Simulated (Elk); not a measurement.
## Collinear magnetic orders of GdCl3 with Elk

Aim: find out whether GdCl3 carries moments, and which collinear order costs least.

Main program and level: Elk 11.2.3 (patched build); PBE with U = 6.00 eV on Gd f; all-electron APW+lo, Dirac cores, scalar-relativistic bands.

Report form: the programs' logs are mostly left out.

## 1. Set-up

The structure is hexagonal, space group P6_3/m (No. 176). Conventional cell: a = 7.363 Å, b = 7.363 Å, c = 4.105 Å, α = 90.00°, β = 90.00°, γ = 120.00°. Nearest to Gd lie 9 Cl at 2.82 to 2.91 Å. Nearest to Cl lie 3 Gd at 2.82 to 2.91 Å. Farther neighbours and most contacts between anions are not listed.

## 2. Start 1: ferro ++

The parallel start comes first: it fits the smallest cell, keeps the most symmetry and shows whether parallel moments form. A Hubbard term is added for the open shell, at a value in common use.

Moments are seeded by fields in the spheres (the last three columns under atoms), set against the wanted direction and reduced each loop.

Input file elk.in:

```
tasks
  0
  33
  73

xctype
  20

rgkmax
  7.0

nempty
  8

swidth
  0.001837

reducebf
  0.6

epsengy
  1e-05

maxscl
  100

lmaxi
  3

lmaxo
  10

lmaxapw
  10

spinpol
  .true.

sppath
  './'

avec
  13.91405345562 0.00000000000 0.00000000000
  -6.95702672781 12.04992376225 0.00000000000
  0.00000000000 0.00000000000 7.75732574159

atoms
  2
  'Gd.in'
  2
  0.3333333333 0.6666666667 0.2500000000   0.000000 0.000000 -0.500000
  0.6666666667 0.3333333333 0.7500000000   0.000000 0.000000 -0.500000
  'Cl.in'
  6
  0.3900000000 0.3027000000 0.2500000000   0.000000 0.000000 0.000000
  0.0873000000 0.3900000000 0.7500000000   0.000000 0.000000 0.000000
  0.6973000000 0.0873000000 0.2500000000   0.000000 0.000000 0.000000
  0.6100000000 0.6973000000 0.7500000000   0.000000 0.000000 0.000000
  0.9127000000 0.6100000000 0.2500000000   0.000000 0.000000 0.000000
  0.3027000000 0.9127000000 0.7500000000   0.000000 0.000000 0.000000

ngridk
  6 6 6

dft+u
  1 1
  1 3 0.220496 0.000000

plot3d
  0 0 0
  1 0 0
  0 1 0
  0 0 1
  37 37 21
```

Launch:

```bash
$ OMP_NUM_THREADS=16 elk
```

The job ended after 7.5 min (16 threads of Arm Neoverse V2, shared host; peak memory 3.5 GiB; 1.7 h of CPU time).

Spin moment in the muffin-tin sphere by atom:

| atom | spin moment in the muffin-tin sphere (μB) |
| --- | --- |
| Gd1 | 7.03 |
| Gd2 | 7.03 |
| Cl3 | -0.03 |
| Cl4 | -0.03 |
| Cl5 | -0.03 |
| Cl6 | -0.03 |
| Cl7 | -0.03 |
| Cl8 | -0.03 |

Read from the output:

| Quantity | Value |
| --- | --- |
| density of states at the Fermi level | 1.97e-9 states/eV/cell |
| moment between the spheres | 0.09602 μB |
| magnetization | 14 μB |
| final state | ferromagnetic |

After 23 cycles the largest moment stands at 7.03 μB.

## 3. Run 2 (antiferro +-)

An opposed order shows whether the pairs that it reverses prefer unlike signs.

Changes to elk.in since step 2:

```diff
@@ -2,4 +2,2 @@
   0
-  33
-  73
 
@@ -51,3 +49,3 @@
   0.3333333333 0.6666666667 0.2500000000   0.000000 0.000000 -0.500000
-  0.6666666667 0.3333333333 0.7500000000   0.000000 0.000000 -0.500000
+  0.6666666667 0.3333333333 0.7500000000   0.000000 0.000000 0.500000
   'Cl.in'
@@ -67,8 +65 @@
   1 3 0.220496 0.000000
-
-plot3d
-  0 0 0
-  1 0 0
-  0 1 0
-  0 0 1
-  37 37 21
```

Launch:

```bash
$ OMP_NUM_THREADS=16 elk
```

The job ended after 7.6 min (16 threads; peak memory 3.5 GiB).

Spin moment in the muffin-tin sphere by atom:

| atom | spin moment in the muffin-tin sphere (μB) |
| --- | --- |
| Gd1 | 7.03 |
| Gd2 | -7.03 |
| Cl3 | 0.01 |
| Cl4 | -0.01 |
| Cl5 | 0.01 |
| Cl6 | -0.01 |
| Cl7 | 0.01 |
| Cl8 | -0.01 |

Read from the output:

```yaml
density_of_states_at_the_fermi_level: 1.97e-9 states/eV/cell
moment_between_the_spheres: 0 μB
magnetization: 0 μB
final_state: antiferromagnetic
```

It lies 0.287 meV a seeded atom over the first start, and its largest moment is 7.03 μB against 7.03 μB.

## 4. Start 3: no spin polarisation

A run without seeds gives the energy of the state without moments.

Changes to elk.in since step 3:

```diff
@@ -14,5 +14,2 @@
   0.001837
-
-reducebf
-  0.6
 
@@ -33,5 +30,2 @@
 
-spinpol
-  .true.
-
 sppath
@@ -48,4 +42,4 @@
   2
-  0.3333333333 0.6666666667 0.2500000000   0.000000 0.000000 -0.500000
-  0.6666666667 0.3333333333 0.7500000000   0.000000 0.000000 0.500000
+  0.3333333333 0.6666666667 0.2500000000   0.000000 0.000000 0.000000
+  0.6666666667 0.3333333333 0.7500000000   0.000000 0.000000 0.000000
   'Cl.in'
```

Launch:

```bash
$ OMP_NUM_THREADS=16 elk
```

Run time: 11 min. Hardware: 16 threads; peak memory 2.9 GiB.

A smaller mixing step or another start is the usual next try.

After 100 loops the RMS change of the potential stands at 3e-04 Ha, and it does not fall steadily.

## 5. Ranking

These are free energies at a smearing of 0.05 eV, so its entropy term is in the differences. They are divided by the number of seeded atoms, so that cells of unlike size compare.

Orders:

| start | final state | typed order kept | energy over the lowest (meV a seeded atom) | largest sphere moment (μB) | net moment (μB a primitive cell) | DOS at the Fermi level (states/eV a primitive cell) | mesh matched | CPU time (s) |
| --- | --- | --- | --- | --- | --- | --- | --- | --- |
| ferro ++ | ferromagnetic | yes | 0 | 7.034 | 14 | 0 | yes | 6296 |
| antiferro +- | antiferromagnetic | yes | 0.2867 | 7.035 | 0 | 0 | yes | 6261 |

## 6. Results

* lowest state found: ferromagnetic (typed ferro ++)
* largest site moment: 7.03 μB
* next state: antiferromagnetic, 0.287 meV a seeded atom higher

What this shows: The lowest state found is ferromagnetic, reached from the start ferro ++, with moments up to 7.03 μB. The two lowest states lie so close that the mesh, the functional or spin–orbit coupling could swap them. 1 start gave no converged result and is missing from the ranking; the run without spin is the one. Only 3 starts are shown; other collinear patterns, canted and longer-period orders are not. The f shell is half filled, so the spin-only picture is fair.

[Logs and program files are shortened in this print: banners, set-up blocks, solver, clock and traceback lines can be left out without a mark of their own.]

[Logs are printed without paths, hosts, clocks, repeated set-up lines and the standing remarks that a program may print on its own settings, such as how far it seeks lower states.]

[Hosts, paths, dates, database ids (printed as entryN), source tags and the programs' standing remarks are cut or masked in the printed files.]

[Where a cell is said to come from a database of computed structures, the database is the Materials Project.]
